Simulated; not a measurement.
**AlH3 (Pnnm), supercell: relax, then compare functionals**

Aim: a relaxed structure, and a measure of how much its gap and residual forces hang on the functional.

Program: an electronic-structure code. Level of theory: Kohn-Sham DFT, PBE, PAW, plane waves; other functionals as single points. Results are calculated unless marked as measured.

In doubt: a hybrid run on one k-point (in some of the runs), which bears on gaps, levels and energies.

## (1) The starting structure

The cell holds 96 atoms: 24 Al and 72 H. Cell: a = 10.761 Å, b = 7.356 Å, c = 11.550 Å, α = 90.0°, β = 90.0°, γ = 90.0°. AlH3 (Pnnm, entry of the Crystallography Open Database) (cell 5.381, 7.356, 5.775, 90, 90, 90), 2 x 1 x 2 conventional cells; positions undisplaced.

## (2) Script and output

The script builds the cell with ASE, so the structure can be rebuilt from this text. Only Γ is sampled; the cell is 7.3 Å or more across in its periodic directions. That is coarse for a crystal this narrow. Occupations are fixed because a gap is expected. No cutoff is typed, so the potentials' recommended one is used (420 eV). Relaxations have a force tolerance of 0.05 eV/Å and at most 150 steps, at fixed cell. Other functionals then run as single points, where residual forces and pressure hint at how far their own minimum lies, scaled by the stiffness.

Input file relax_and_compare.py:

```python
import time
import warnings
import numpy as np
from ase.neighborlist import neighbor_list
from ase.spacegroup import crystal
import dft as az

warnings.simplefilter("ignore", az.DeckWarning)
u = crystal(['Al', 'Al', 'H', 'H', 'H', 'H'], [[0, 0, 0.5], [0.78742, 0.08486, 0], [0, 0.5, 0.5], [0.7622, 0.0777, 0.3088], [0.0936, 0.1302, 0], [0.625, 0.2775, 0]],
            spacegroup=58, setting=1, cellpar=[5.3806, 7.3555, 5.7751, 90, 90, 90])
atoms = u.repeat([2, 1, 2])
atoms.wrap()
bond_cut = {('H', 'Al'): 2.17}  # longest bond (A)
print(f"{len(atoms)} atoms ({atoms.get_chemical_formula()}), volume {atoms.get_volume():.1f} A^3")

def setup(atoms):
    return (
        az.Crystal.from_ase(atoms)
        .calculation()
        .functional("pbe")
        .kpoints(1, 1, 1)
        .occupations("fixed")
    )

def relaxed(atoms):
    steps = []
    calc = setup(atoms).relax(force_tolerance=0.05, max_steps=150).forces()
    keep = lambda event: steps.append(event["data"]) if event["event"] == "relax_step" and event["data"].get("accepted", True) else None
    try:
        az.Session.from_yaml(calc.to_yaml()).plan(threads=4).execute(on_event=keep)
    except az.NonConvergedError as error:
        print("relaxation stopped at the step limit:", str(error).split(". ")[0])
    final = atoms.copy()
    if steps[-1].get("cell"):
        final.set_cell(steps[-1]["cell"]["cell_ang"])
    final.positions = steps[-1]["positions_ang"]
    print(f"{len(steps)} steps, energy change {steps[-1]['lagrangian_ev'] - steps[0]['lagrangian_ev']:+.3f} eV, largest force component {steps[-1]['allowed_force_max_ev_ang']:.3f} eV/A", flush=True)
    return final

def gap_of(report):
    e = np.concatenate(report["eigenvalues_ev"]); f = np.concatenate(report["occupations"])
    f = f / f.max()  # a half-filled level counts on both sides, so the gap is then zero
    return e[f > 0.3].max(), e[f < 0.7].min()

free = atoms.copy()
free.set_constraint()
before = setup(free).forces().band_table().stress().run(threads=4).report
start = time.time()
final = relaxed(atoms)
final.set_constraint()
print(f"relaxation took {time.time() - start:.0f} s; cell now", final.cell.cellpar().round(3))
after = setup(final).forces().band_table().stress().run(threads=4).report
print("              F (eV/atom)  largest force  gap (eV)  P (GPa)")
for name, r in (("as built", before), ("relaxed", after)):
    homo, lumo = gap_of(r)
    print(f"{name:12s} {r['free_energy_ev'] / len(atoms):12.5f} {np.linalg.norm(r['forces_ev_ang'], axis=1).max():14.3f} {max(lumo - homo, 0):9.3f} {np.trace(r['stress_gpa']) / 3:8.2f}")

def bonds(a):
    i, j, d = neighbor_list("ijd", a, bond_cut)
    pair = np.array(["-".join(sorted(p)) for p in zip(np.array(a.symbols)[i], np.array(a.symbols)[j])])
    return {str(p): (int((pair == p).sum() // 2), round(float(d[pair == p].mean()), 3), round(float(d[pair == p].std()), 3)) for p in sorted(set(pair))}

print("bonds as built (count, mean, spread):", bonds(atoms))
print("bonds relaxed:                       ", bonds(final))
print("other functionals on the relaxed geometry")
print("    functional  rms force (eV/A)  gap (eV)  P (GPa)  time (s)")
for xc, vdw in [("rpbe", None), ("revpbe", "d3bj"), ("pbesol", None), ("pbe0", None)]:
    start = time.time()
    try:
        r = setup(final).functional(xc, dispersion=vdw or 'none').forces().band_table().stress().run(threads=4).report
    except az.DftError as error:
        print(xc, 'failed:', str(error)[:110])
        continue
    homo, lumo = gap_of(r)
    print(f"{xc + ('+' + vdw if vdw else ''):>14s} {np.sqrt(np.mean(np.square(r['forces_ev_ang']))):17.3f} {max(lumo - homo, 0):9.3f} {np.trace(r['stress_gpa']) / 3:8.2f} {time.time() - start:9.1f}", flush=True)
```

Started as:

```bash
$ python relax_and_compare.py
```

The log of the run:

```text
96 atoms (H72Al24), volume 914.2 A^3
5 steps, energy change -3.734 eV, largest force component 0.003 eV/A
relaxation took 8 s; cell now [10.761  7.356 11.55  90.    90.    90.   ]
              F (eV/atom)  largest force  gap (eV)  P (GPa)
as built       -146.22991          0.794     3.243     0.26
relaxed        -146.26880          0.003     3.624     1.29
bonds as built (count, mean, spread): {'Al-H': (144, 1.737, 0.053)}
bonds relaxed:                        {'Al-H': (144, 1.721, 0.021)}
other functionals on the relaxed geometry
    functional  rms force (eV/A)  gap (eV)  P (GPa)  time (s)
          rpbe             0.005     3.779     2.69       2.3
   revpbe+d3bj             0.010     3.743    -1.11       2.3
        pbesol             0.024     3.437     0.56       2.3
          pbe0             0.029     5.500    -0.41      45.7
```

It took 66 s on 4 threads of Arm Neoverse V1, shared host; peak memory 1.8 GiB.

## (3) Looking at the results

The atoms that moved most (Å):

| atom | dx | dy | dz | length |
| --- | --- | --- | --- | --- |
| H22 | -0.310 | -0.198 | 0.000 | 0.368 |
| H46 | -0.310 | -0.198 | 0.000 | 0.368 |
| H47 | -0.310 | 0.198 | 0.000 | 0.368 |
| H23 | -0.310 | 0.198 | 0.000 | 0.368 |
| H94 | -0.310 | -0.198 | 0.000 | 0.368 |
| H95 | -0.310 | 0.198 | 0.000 | 0.368 |
| H70 | -0.310 | -0.198 | 0.000 | 0.368 |
| H71 | -0.310 | 0.198 | 0.000 | 0.368 |

These labels count atoms from 1, where the script counts from 0.

## (4) Results

```
energy gained by relaxing              : 38.9 meV/atom
largest force                          : 0.79 → 0.0034 eV/Å
gap on the mesh                        : 3.24 → 3.62 eV
pressure                               : 0.26 → 1.29 GPa
residual force on the relaxed geometry : 0.0045 eV/Å (RPBE) to 0.029 eV/Å (PBE0)
gap under the other functionals        : 3.44 eV (PBEsol) to 5.50 eV (PBE0)
pressure under the other functionals   : -1.1 GPa (revpbe+D3(BJ)) to 2.7 GPa (RPBE), against 1.3 GPa for the relaxing one
```

**Reading.** Relaxing lowers the energy by 38.9 meV/atom over 5 accepted steps, the start counted. Mean bond lengths within the typed cutoffs (spread in brackets): Al-H 1.737 (0.053) → 1.721 (0.021) Å. Relaxing widens the gap by 0.38 eV. On that geometry PBE0 leaves the largest residual forces, 0.029 eV/Å r.m.s. against 0.0013 for the functional that relaxed it. The other functionals move the gap by up to 1.9 eV, against 0.38 eV for the relaxation. Unless the band edges fold onto the sampled k-points, the gap at this level is narrower than the printed one, by up to an eV in wide bands, and a small gap may close. Local and semilocal functionals put gaps too low. The library's default PAW files were made with PBE and serve all functionals here, which enters the differences. The hybrid runs on one k-point, and its convergence with cell size wasn't tested, so its results are rough. The k-sampling is coarse for a crystal this narrow and wasn't tested: pressures can be off by a GPa or more, gaps can be off by tenths of an eV or more and small forces by their own size; differences on the same mesh are the more reliable part, a hybrid's apart. Notices that the program raised in these runs, those on memory apart (the script silences some of them): stress exchange threshold loose and stress SCF threshold loose.

[Logs are printed without paths, hosts, clocks, repeated set-up lines and the standing remarks that a program may print on its own settings, such as how far it seeks lower states.]

[Hosts, paths, dates, database ids (printed as entryN), source tags and the programs' standing remarks are cut or masked in the printed files.]

[Scripts of this kind were picked in part by their result: those with far moves, changed bonds, near-zero gaps or large misses at database cells are mostly left out.]
